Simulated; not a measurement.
# RbFe2As2: which magnetic order is lowest

A self-consistent run ends on one state, which hangs on the start. Several orders of RbFe2As2 are therefore started and their energies compared.

Method: PBEsol; plane-wave spin-polarised DFT, collinear, default PAW files, self-consistent single point.

In doubt: couplings from runs with rigid moments are approximate, which bears on exchange couplings and what follows from them.

### 1. Set-up

It takes space group I4/mmm (No. 139, tetragonal). The conventional cell has a = 3.638 Å, b = 3.638 Å, c = 15.423 Å, α = 90.00°, β = 90.00°, γ = 90.00°. Rb has 8 As at 3.46 Å and 4 Rb at 3.64 Å nearest. Fe has 4 As at 2.38 Å and 4 Fe at 2.57 Å nearest. As has 4 Fe at 2.38 Å and 4 Rb at 3.46 Å nearest. Farther neighbours are not listed.

### 2. Run 1 (ferro ++)

The density is converged from the given moments; the state reached depends on that start.

All moments start parallel, the simplest order.

File input.yaml:

```yaml
crystal:
  lattice:
    - [-1.81905672, 1.81905672, 7.71132188]
    - [1.81905672, -1.81905672, 7.71132188]
    - [1.81905672, 1.81905672, -7.71132188]
  atoms:
    - { symbol: Rb, position: [0.0, 0.0, 0.0] }
    - { symbol: Fe, position: [0.75, 0.25, 0.5], spin: 2.8 }
    - { symbol: Fe, position: [0.25, 0.75, 0.5], spin: 2.8 }
    - { symbol: As, position: [0.34952521, 0.34952521, 0.0] }
    - { symbol: As, position: [0.65047479, 0.65047479, 0.0] }
magnetization:
  spin_polarized: true
kpoints:
  mp_grid: { grid: [18, 18, 18] }
hamiltonian:
  xc: pbesol
scf:
  occupations: { method: fermi_dirac, width: 0.1 }
  lower_state_search: "off"
checkpoint:
  write: ground.run
  compress: false
  write_wavefunctions: false
  write_every: 100000
```

Command:

```sh
> dft run input.yaml --threads 4 --pin off --max-ram 8192MiB --backend cpu --events-out ev --progress --plain --runs-dir out
```

Numbers of over 12 decimals in the logs are rounded to 6 here.

What it wrote:

```text
basis.fft_grid_basis auto: the FFT boxes are laid along the combinations [[1, 0, 1], [0, 1, 1], [0, 0, 1]] of the cell's own vectors, 3.638, 3.638 and 8.129 Å long. The dense box has 25×25×60 points. Along the cell's own vectors, as sized, it would have 60×60×60, 5.76 times as many. Of the 16 symmetry operations that the crystal satisfies within crystal.symmetry.tolerance (time reversal apart; of a slab, those that k [...]
Engine: dft, aarch64-unknown-linux-gnu
Pseudopotentials: kind: paw
Pseudopotential: Rb, paw, valence charge 9, recommended cutoff 420 eV (normal), Rb.paw
Pseudopotential: Fe, paw, valence charge 16, recommended cutoff 420 eV (normal), Fe.paw
Pseudopotential: As, paw, valence charge 15, recommended cutoff 420 eV (normal), As.paw
Functional definition: PBEsol
  exchange = pbesol_x
  correlation = pbesol_c
Crystal: 5 atoms, lattice volume = 102.066 Å³
Basis set: ecut = 420 eV, 1973 PW (Γ), FFT grids on a1+a3, a2+a3, a3
Bands: 46, of which v1, the nominal top of the filled ones, is band 36 counted from 1 (35 counted from 0)
Symmetry: 16 space group operations
Space group: I4/mmm (ITA 139), of the structure as read, at distance tolerance 4.7e-5 Å
Magnetic group: BNS 139.531 (UNI 1191), of the structure as read, at distance tolerance 4.7e-5 Å
k-points: 480 of 5832
Non-local potential: Rb, projectors of the file, l = 0: 3, l = 1: 2, l = 2: 2
Non-local potential: Fe, projectors of the file, l = 0: 3, l = 1: 2, l = 2: 3, l = 3: 1
Non-local potential: As, projectors of the file, l = 0: 2, l = 1: 2, l = 2: 3, l = 3: 1
PAW form: soft (Blöchl's): semilocal exchange-correlation on the pseudo side does not see the compensation charge
PAW frozen core: Rb, regenerated for the run's functional, and the local potential with it (the file was generated under x = pbe(κ = 0.804, μ = 0.219515), c = pbe(β = 0.066725))
PAW frozen core: Fe, regenerated for the run's functional, and the local potential with it (the file was generated under x = pbe(κ = 0.804, μ = 0.219515), c = pbe(β = 0.066725))
PAW frozen core: As, regenerated for the run's functional, and the local potential with it (the file was generated under x = pbe(κ = 0.804, μ = 0.219515), c = pbe(β = 0.066725))
PAW one-centre angular grid: Rb, 110 points (default); XC on 64 Gauss nodes
PAW one-centre angular grid: Fe, 590 points (default); XC on 64 Gauss nodes
PAW one-centre angular grid: As, 590 points (default); XC on 64 Gauss nodes
Initial density: superposition of atomic densities (chi_scale 0.1, normalization cell, long waves kept (reshape's long-wave potential 0.15 eV rms))
Starting moments: Σ|m| = 5.6 μB on 2 of 5 sites
Initial wavefunctions: pseudopotential atomic-orbital guess
Functional: x = pbesol(κ = 0.804, μ = 0.123457), c = pbesol(β = 0.046)
SCF iter   1: F=—  HF=-21743.062531 eV  |F-HF|=—  |Δ(HF+E_count)|=         —  Δρ=9.24e-2 (↑3.20e-2 ↓9.24e-2)  dr2=1.20e1  dr2_m=2.84e0  M=2.685 μB ∫|m|=3.656 μB  β_m=0.30  ethr=3.10e-3  ⟨swp⟩=6.6  Hψ=167673  notcnv=0  defer=42
preconditioner: auto → Kerker (q_TF=auto, 2.568 Å⁻¹)  [metal: Δε(μ)=0.000 eV  Ē_g=8.977 eV  σ=0.100 eV  W_gap=0.00  n_scr=26 (ndim 8)  ℏωp=21.1 eV  f_vac=0.002  D(μ)=5.25/eV (n_scr^D=50)]
spin=Collinear: Kerker preconditioning applied to the charge; magnetization (m = ρ↑ − ρ↓) channel mixes plain (no charge-response kernel on spin).
SCF iter   2: F=—  HF=-21742.484016 eV  |F-HF|=—  |Δ(HF+E_count)|=   5.79e-1  Δρ=5.70e-2 (↑5.70e-2 ↓1.97e-2)  dr2=3.08e0  dr2_m=7.52e-1  M=3.443 μB ∫|m|=4.040 μB  β_m=0.30  ethr=3.10e-3  ⟨swp⟩=3.1  Hψ=88644  notcnv=0  defer=1710
SCF iter   3: F=—  HF=-21742.279443 eV  |F-HF|=—  |Δ(HF+E_count)|=   2.05e-1  Δρ=3.23e-2 (↑3.23e-2 ↓3.03e-2)  dr2=1.08e0  dr2_m=7.54e-1  M=2.967 μB ∫|m|=3.739 μB  β_m=0.30  ethr=3.10e-3  ⟨swp⟩=2.3  Hψ=63274  notcnv=0  defer=1486
SCF iter   4: F=—  HF=-21742.026303 eV  |F-HF|=—  |Δ(HF+E_count)|=   2.53e-1  Δρ=1.92e-2 (↑1.78e-2 ↓1.92e-2)  dr2=8.06e-2  dr2_m=3.06e-1  M=3.050 μB ∫|m|=3.767 μB  β_m=1.00  ethr=1.51e-3  ⟨swp⟩=3.1  Hψ=77237  notcnv=0  defer=1461
SCF iter   5: F=—  HF=-21742.085975 eV  |F-HF|=—  |Δ(HF+E_count)|=   5.97e-2  Δρ=5.97e-3 (↑5.97e-3 ↓5.27e-3)  dr2=4.74e-2  dr2_m=2.39e-2  M=2.842 μB ∫|m|=3.634 μB  β_m=0.30  ethr=1.14e-4  ⟨swp⟩=2.0  Hψ=86794  notcnv=0  defer=1485
SCF iter   6: F=—  HF=-21742.100999 eV  |F-HF|=—  |Δ(HF+E_count)|=   1.50e-2  Δρ=7.96e-3 (↑7.96e-3 ↓5.08e-3)  dr2=2.20e-2  dr2_m=3.84e-2  M=2.758 μB ∫|m|=3.544 μB  β_m=0.30  ethr=6.67e-5  ⟨swp⟩=2.0  Hψ=78007  notcnv=0  defer=1497
Mixer restart at iter 6: flushing history
spin-set hold released at iteration 6 (site moments contracting): the magnetisation degrees of freedom join the quasi-Newton model from the next iteration; the mixer history was flushed
SCF iter   7: F=—  HF=-21742.113571 eV  |F-HF|=—  |Δ(HF+E_count)|=   1.26e-2  Δρ=9.59e-3 (↑5.88e-3 ↓9.59e-3)  dr2=1.76e-2  dr2_m=5.51e-2  M=2.634 μB ∫|m|=3.442 μB  β_m=0.65  ethr=3.09e-5  ⟨swp⟩=2.6  Hψ=79997  notcnv=0  defer=1490
SCF iter   8: F=—  HF=-21742.137789 eV  |F-HF|=—  |Δ(HF+E_count)|=   2.42e-2  Δρ=8.22e-3 (↑8.22e-3 ↓5.44e-3)  dr2=8.62e-3  dr2_m=4.29e-2  M=2.545 μB ∫|m|=3.313 μB  β_m=0.30  ethr=2.48e-5  ⟨swp⟩=2.3  Hψ=80394  notcnv=0  defer=1471
SCF iter   9: F=—  HF=-21742.151323 eV  |F-HF|=—  |Δ(HF+E_count)|=   1.35e-2  Δρ=6.50e-3 (↑4.98e-3 ↓6.50e-3)  dr2=7.42e-3  dr2_m=3.06e-2  M=2.401 μB ∫|m|=3.164 μB  β_m=0.63  ethr=1.21e-5  ⟨swp⟩=2.0  Hψ=68458  notcnv=0  defer=1480
[...]
SCF iter  14: F=—  HF=-21742.163857 eV  |F-HF|=—  |Δ(HF+E_count)|=   9.57e-6  Δρ=1.11e-4 (↑6.22e-5 ↓1.11e-4)  dr2=2.65e-5  dr2_m=2.01e-6  M=2.153 μB ∫|m|=2.823 μB  β_m=0.84  ethr=2.03e-7  ⟨swp⟩=1.6  Hψ=44718  notcnv=0  defer=1485
SCF iter  15: F=—  HF=-21742.163858 eV  |F-HF|=—  |Δ(HF+E_count)|=   6.64e-7  Δρ=7.85e-5 (↑5.00e-5 ↓7.85e-5)  dr2=1.52e-5  dr2_m=4.71e-7  M=2.155 μB ∫|m|=2.825 μB  β_m=0.85  ethr=3.73e-8  ⟨swp⟩=1.0  Hψ=42867  notcnv=0  defer=1486
SCF iter  16: F=—  HF=-21742.163857 eV  |F-HF|=—  |Δ(HF+E_count)|=   1.55e-6  Δρ=1.99e-5 (↑1.12e-5 ↓1.99e-5)  dr2=1.18e-6  dr2_m=2.30e-8  M=2.154 μB ∫|m|=2.825 μB  β_m=0.92  ethr=2.14e-8  ⟨swp⟩=2.0  Hψ=50531  notcnv=0  defer=1486
iter 17 met the thresholds in force, and the SCF goes on: an eigenvalue changes by 0.64 meV, over its tolerance of 0.50 meV (output.eigenvalues, Limitations)
SCF iter  17: F=-21742.163856 eV  HF=-21742.163857 eV  |F-HF|=1.63e-8  |Δ(HF+E_count)|=   6.41e-8  Δρ=3.30e-6 (↑3.30e-6 ↓2.75e-6)  dr2=2.63e-8  dr2_m=1.93e-9  M=2.155 μB ∫|m|=2.825 μB  β_m=0.93  ethr=1.41e-10  ⟨swp⟩=2.0  Hψ=107512  notcnv=0
iter 18 met the thresholds in force, and the SCF goes on: an eigenvalue changes by 0.59 meV, over its tolerance of 0.50 meV (output.eigenvalues, Limitations)
SCF iter  18: F=-21742.163857 eV  HF=-21742.163857 eV  |F-HF|=1.59e-8  |Δ(HF+E_count)|=   3.63e-9  Δρ=2.67e-6 (↑2.02e-6 ↓2.67e-6)  dr2=1.53e-8  dr2_m=1.60e-10  M=2.154 μB ∫|m|=2.825 μB  β_m=1.00  ethr=3.70e-11  ⟨swp⟩=1.0  Hψ=122297  notcnv=0
Mixer restart at iter 18: flushing history
SCF iter  19: F=-21742.163855 eV  HF=-21742.163857 eV  |F-HF|=1.50e-6  |Δ(HF+E_count)|=   1.18e-7  Δρ=2.19e-5 (↑1.22e-5 ↓2.19e-5)  dr2=1.54e-6  dr2_m=2.61e-8  M=2.155 μB ∫|m|=2.825 μB  β_m=1.00  ethr=2.15e-11  ⟨swp⟩=2.9  Hψ=80859  notcnv=0  defer=1487  κ⁻¹=1.0e0(r=1)
SCF iter  20: F=-21742.163857 eV  HF=-21742.163857 eV  |F-HF|=4.43e-9  |Δ(HF+E_count)|=   1.20e-7  Δρ=1.53e-6 (↑1.18e-6 ↓1.53e-6)  dr2=5.39e-9  dr2_m=4.46e-10  M=2.154 μB ∫|m|=2.825 μB  ethr=2.15e-11  ⟨swp⟩=1.0  Hψ=128248  notcnv=0
SCF 1 converged in 20 iterations: F = -21742.163857 eV  dr2 = 5.39e-9
  greatest PAW one-centre occupation: 1.001 electrons in one spin orbital (limit 2), on the Fe atom at site 2 (counted from 0), in its partial waves of l = 1
SCF converged after 20 iterations
an eigenvalue changed by more than its tolerance at an iteration that met the thresholds in force, so the SCF went on 2 times, its first undamped step at iteration 18: the last check found none over its tolerance
Magnetization: 2.1545 μB (36.5772 up, 34.4228 down)
Absolute magnetization: 2.8215 μB (∫|ρ↑−ρ↓|, with the PAW one-centre terms)
Spin contamination: 0.1019 ħ² per cell (⟨S²⟩ above its minimum at these occupations)
Per-site moments (μB) at R_I (Å): [(-0.00887415, 1.429161), (1.204400, 0.981803), (1.204400, 0.981803), (-0.077486, 0.981803), (-0.077486, 0.981803)]
Free energy (F): -21742.163857 eV
Harris-Foulkes:  -21742.163857 eV  (|F-HF|=4.43e-9)
Internal energy: -21742.038201 eV  (E = F + TS)
E sigma→0 (E₀):  -21742.101029 eV
Entropy (-TS):   -0.125656 eV (-25.131 meV/atom)
Fermi energy:    10.695977 eV
--- Per-component energies (eV) ---
  E_band       = -1154.134093
  E_kinetic    = 1106.279566
  E_local      = -13715.029110  (includes V_loc(G=0)·N_el)
  E_nonlocal   = -723.122767
  E_hartree    = 6474.312349
  E_xc         = -522.149672
  E_vxc        = -599.428505  (∫ρ·V_xc dr)
  E_paw        = -8825.141624  (= ΣΔE_a)
  E_vpaw       = -171.455593  (= ΣTr[D̂ρ^β])
  E_aug_tail   = 0.001681  (compensation charges beyond the density's cutoff)
  E_ewald      = -5539.603555
  E_core_change = 2.414931  (= ΣΔE_core)
  E_smearing   = -0.125656  (= −TS)
  E_closure    = -0.000000  (closes the sum)
  Σ components = -21742.163857   (vs F -21742.163857, Δ=0.00e0)
```

Elapsed: 1.7 min, on 4 threads of Arm Neoverse V2, shared host; peak memory 2.5 GiB; 6.6 min of CPU time.

In the SCF lines HF is the Harris–Foulkes energy and dr2 the Hartree energy of the density residual, in eV; the loop may stop once dr2 is under the threshold and the program's other checks hold. Hψ counts applications of the Hamiltonian.

Site moment by atom:

| atom | site moment (μB) |
| --- | --- |
| Rb1 | -0.01 |
| Fe2 | 1.20 |
| Fe3 | 1.20 |
| As4 | -0.08 |
| As5 | -0.08 |

The run ends ferromagnetic, with moments up to 1.20 μB.

### 3. Order 2, typed as antiferro +−

Now an order with opposed moments, at the same cutoff and smearing.

Changes to input.yaml since step 2:

```diff
@@ -8,3 +8,3 @@
     - { symbol: Fe, position: [0.75, 0.25, 0.5], spin: 2.8 }
-    - { symbol: Fe, position: [0.25, 0.75, 0.5], spin: 2.8 }
+    - { symbol: Fe, position: [0.25, 0.75, 0.5], spin: -2.8 }
     - { symbol: As, position: [0.34952521, 0.34952521, 0.0] }
```

What it wrote:

```text
[...]
Crystal: 5 atoms, lattice volume = 102.066 Å³
Basis set: ecut = 420 eV, 1973 PW (Γ), FFT grids on a1+a3, a2+a3, a3
Bands: 46, of which v1, the nominal top of the filled ones, is band 36 counted from 1 (35 counted from 0)
Symmetry: 8 space group operations
[...]
k-points: 480 of 5832 (time reversal used)
[...]
Starting moments: Σ|m| = 5.6 μB on 2 of 5 sites
Starting magnetic order: antiferromagnet; an inversion exchanges its spin sublattices: spin-degenerate at every k-point
[...]
SCF iter   1: F=—  HF=-21743.335594 eV  |F-HF|=—  |Δ(HF+E_count)|=         —  Δρ=6.35e-2 (↑6.35e-2 ↓6.35e-2)  dr2=1.30e1  dr2_m=2.04e0  M=0.000 μB ∫|m|=3.737 μB  β_m=0.30  ethr=3.10e-3  ⟨swp⟩=6.3  Hψ=167774  notcnv=0  defer=193
[...]
SCF iter  28: F=-21742.077095 eV  HF=-21742.077095 eV  |F-HF|=6.89e-9  |Δ(HF+E_count)|=   2.96e-8  Δρ=3.18e-6 (↑3.18e-6 ↓2.08e-6)  dr2=6.49e-9  dr2_m=5.89e-9  M=-0.002 μB ∫|m|=3.445 μB  ethr=8.87e-11  ⟨swp⟩=1.0  Hψ=110621  notcnv=0
SCF 1 converged in 28 iterations: F = -21742.077095 eV  dr2 = 6.49e-9
[...]
SCF converged after 28 iterations
[...]
Magnetization: -0.0020 μB (35.4990 up, 35.5010 down)
Absolute magnetization: 3.4487 μB (∫|ρ↑−ρ↓|, with the PAW one-centre terms)
[...]
Per-site moments (μB) at R_I (Å): [(5.566575900554556e-6, 1.429161), (1.529736, 0.981803), (-1.531781, 0.981803), (3.407755890357283e-5, 0.981803), (3.407755890347893e-5, 0.981803)]
Free energy (F): -21742.077095 eV
[...]
Internal energy: -21741.895384 eV  (E = F + TS)
E sigma→0 (E₀):  -21741.986239 eV
Entropy (-TS):   -0.181711 eV (-36.342 meV/atom)
Fermi energy:    10.612976 eV
[...]
```

Run time: 3.4 min. Hardware: 4 threads; peak memory 2.7 GiB.

Site moment by atom:

| atom | site moment (μB) |
| --- | --- |
| Rb1 | 0.00 |
| Fe2 | 1.53 |
| Fe3 | -1.53 |
| As4 | 0.00 |
| As5 | 0.00 |

The run ends antiferromagnetic, with moments up to 1.53 μB, 17.4 meV an atom above the first run in free energy.

### 4. Start 3: antiferro q=(0,0,1/2) +−+−

Wavevectors q are in fractions of the reciprocal vectors of the first cell as typed.

This order needs a doubled cell of 10 atoms.

input.yaml, the sections that differ from step 3:

```yaml
crystal:
  lattice:
    - [-1.81905672, 1.81905672, 7.71132188]
    - [1.81905672, -1.81905672, 7.71132188]
    - [3.63811344, 3.63811344, -15.42264376]
  atoms:
    - { symbol: Rb, position: [0.0, 0.0, 0.0] }
    - { symbol: Rb, position: [0.0, 0.0, 0.5] }
    - { symbol: Fe, position: [0.75, 0.25, 0.25], spin: 2.8 }
    - { symbol: Fe, position: [0.75, 0.25, 0.75], spin: -2.8 }
    - { symbol: Fe, position: [0.25, 0.75, 0.25], spin: 2.8 }
    - { symbol: Fe, position: [0.25, 0.75, 0.75], spin: -2.8 }
    - { symbol: As, position: [0.34952521, 0.34952521, 0.0] }
    - { symbol: As, position: [0.34952521, 0.34952521, 0.5] }
    - { symbol: As, position: [0.65047479, 0.65047479, 0.0] }
    - { symbol: As, position: [0.65047479, 0.65047479, 0.5] }
kpoints:
  mp_grid: { grid: [18, 18, 9] }
# magnetization, hamiltonian, scf, checkpoint: as in step 3
```

What it wrote:

```text
[...]
Crystal: 10 atoms, lattice volume = 204.132 Å³
Basis set: ecut = 420 eV, 3973 PW (Γ), FFT grids on a1+a2+a3, a2, −a1+a2
Bands: 92, of which v1, the nominal top of the filled ones, is band 71 counted from 1 (70 counted from 0)
[... 1 set-up line as in the run before ...]
[...]
k-points: 455 of 2916
[...]
Starting moments: Σ|m| = 11.2 μB on 4 of 10 sites
[...]
Free energy (F): -43484.229792 eV
[...]
Internal energy: -43483.928477 eV  (E = F + TS)
E sigma→0 (E₀):  -43484.079134 eV
Entropy (-TS):   -0.301315 eV (-30.132 meV/atom)
Fermi energy:    10.522372 eV
[...]
[key lines of the parts left out:]
SCF converged after 20 iterations
Magnetization: 0.0000 μB (71.0000 up, 71.0000 down)
```

Run time: 4.1 min. Hardware: 4 threads; peak memory 6.7 GiB.

Site moment by atom:

| atom | site moment (μB) |
| --- | --- |
| Rb1 | 0.00 |
| Rb2 | 0.00 |
| Fe3 | 1.31 |
| Fe4 | -1.31 |
| Fe5 | 1.31 |
| Fe6 | -1.31 |
| As7 | 0.00 |
| As8 | 0.00 |
| As9 | 0.00 |
| As10 | 0.00 |

The run ends antiferromagnetic, with moments up to 1.31 μB, 9.79 meV an atom above the first run in free energy.

### 5. Start 4: antiferro q=(0,1/2,0) +−+−

This order needs a doubled cell of 10 atoms.

This run holds the same structure in another cell (b 8.129 → 16.258 Å, c 16.258 → 8.129 Å).

input.yaml, the sections that differ from step 4:

```yaml
crystal:
  lattice:
    - [-1.81905672, 1.81905672, 7.71132188]
    - [3.63811344, -3.63811344, 15.42264376]
    - [1.81905672, 1.81905672, -7.71132188]
  atoms:
    - { symbol: Rb, position: [0.0, 0.0, 0.0] }
    - { symbol: Rb, position: [0.0, 0.5, 0.0] }
    - { symbol: Fe, position: [0.75, 0.125, 0.5], spin: 2.8 }
    - { symbol: Fe, position: [0.75, 0.625, 0.5], spin: -2.8 }
    - { symbol: Fe, position: [0.25, 0.375, 0.5], spin: 2.8 }
    - { symbol: Fe, position: [0.25, 0.875, 0.5], spin: -2.8 }
    - { symbol: As, position: [0.34952521, 0.174762605, 0.0] }
    - { symbol: As, position: [0.34952521, 0.674762605, 0.0] }
    - { symbol: As, position: [0.65047479, 0.325237395, 0.0] }
    - { symbol: As, position: [0.65047479, 0.825237395, 0.0] }
kpoints:
  mp_grid: { grid: [18, 9, 18] }
# magnetization, hamiltonian, scf, checkpoint: as in step 4
```

What it wrote:

```text
basis.fft_grid_basis auto: the FFT boxes are laid along the combinations [[1, 0, 1], [0, 1, 2], [0, 0, 1]] of the cell's own vectors, 3.638, 7.276 and 8.129 Å long. The dense box has 25×50×60 points. Along the cell's own vectors, as sized, it would have 60×120×60, 5.76 times as many. Of the 4 symmetry operations that the crystal satisfies within crystal.symmetry.tolerance (time reversal apart; of a slab, those that k [...]
[... 2 set-up lines as in the run before ...]
[...]
[... 3 set-up lines as in the run before ...]
name one with --spill-dir DIR, on a local disk that has 2.61 GiB free on top of a fifth of its size, which is kept free (a 1 TiB disk: 207.41 GiB free)
with nothing else changed it takes a maximum of at least 9.10 GiB, with nothing to spare, and 10.01 GiB leaves up to a tenth: --max-ram 10.01GiB where that set the maximum, else more of the term that did, and with no share typed, where 10.01 GiB is over 0.88 of the host's memory or its container's limit, a share of 0.88 or more that holds the maximum too (--max-ram-frac F), where one does; The budget is ten elevenths [...]
```

It took 2.4 s on 4 threads; peak memory 0.37 GiB.

The program refused the input before any cycle.

### 6. Energies of the orders

Lowest of the starts tried; no proof of the ground state. Ranking, by row:

| typed order | final state | order kept | energy over the lowest (meV an atom) | energy (meV a magnetic atom) | largest moment (μB) | net moment (μB a cell) | atoms |
| --- | --- | --- | --- | --- | --- | --- | --- |
| ferro ++ | ferromagnetic | yes | 0 | 0 | 1.204 | 2.154 | 5 |
| antiferro q=(0,0,1/2) +-+- | antiferromagnetic | yes | 9.792 | 24.48 | 1.315 | 0 | 10 |
| antiferro +- | antiferromagnetic | yes | 17.35 | 43.38 | 1.532 | -0.002 | 5 |

### 7. Against a Heisenberg model

Couplings from a run on the lowest state (rigid moments), the nearest shells, then any above a tenth of the largest J:

| pair | distance (Å) | mean J (meV) | range within the shell (meV) |
| --- | --- | --- | --- |
| Fe–Fe | 2.57 | 3.44 | 0 |
| Fe–Fe | 3.64 | -0.641 | 0 |
| Fe–Fe | 5.15 | 0.459 | 0 |
| Fe–Fe | 5.75 | 0.167 | 0 |
| Fe–Fe | 7.28 | -0.406 | 0 |
| Fe–Fe | 7.71 | -0.180 | 0.11 |
| Fe–Fe | 8.13 | -0.168 | 0.41 |
| Fe–Fe | 8.53 | -0.0113 | 0.11 |

With E = −Σ J e·e over ordered pairs, summed pair by pair out to 11.21 Å, the orders cost (meV a magnetic atom):

| typed order | self-consistent | from the couplings |
| --- | --- | --- |
| ferro ++ | 0.0 | 0.0 |
| antiferro q=(0,0,1/2) +-+- | 24.5 | 4.5 |
| antiferro +- | 43.4 | 29.6 |

### 8. Outcome

* lowest state found: ferromagnetic (typed ferro ++)
* largest site moment in that state: 1.20 μB
* net moment a cell in that state: 2.15 μB
* next state: antiferromagnetic, 24.5 meV a magnetic atom higher

What this shows: Of the runs that finished, the ferromagnetic state from the start «ferro ++» lies lowest, with moments up to 1.20 μB, 24 meV a magnetic atom below the next, an antiferromagnetic state. A coupling run on the lowest state with moments reads a negative rotation (-0.96 meV a cell at q = (0.00, 0.00, 0.11) of its cell, a point of a coarse mesh), so another order, collinear or not, may lie lower; for orders in the ranking the self-consistent energies outweigh this reading. The couplings rank the orders as the self-consistent runs do; the largest miss is 20.0 meV, on an order at 24.5 meV. Not in the ranking, since the run did not finish: «antiferro q=(0,1/2,0) +−+−». These are free energies at a smearing of 0.1 eV; extrapolated to zero width the step to the next state is 30.7 meV a magnetic atom.

To bear in mind: Only free energies at a smearing of 0.1 eV are compared; with states at the Fermi level the differences shift at zero width. Only 3 distinct end states were reached, which is no proof of the ground state: further patterns and wavevectors are not in the ranking. The cell is a computed entry of a database, at its computed volume; whether it is the phase that this substance takes at low temperature was not checked, so the results belong to this structure alone. The program's own search for lower states was off in the run that this rests on.

[Logs and program files are shortened in this print: banners, set-up blocks, solver, clock and traceback lines can be left out without a mark of their own.]

[Logs are printed without paths, hosts, clocks, repeated set-up lines and the standing remarks that a program may print on its own settings, such as how far it seeks lower states.]

[Hosts, paths, dates, database ids (printed as entryN), source tags and the programs' standing remarks are cut or masked in the printed files.]

[Where a cell is said to come from a database of computed structures, the database is the Materials Project.]
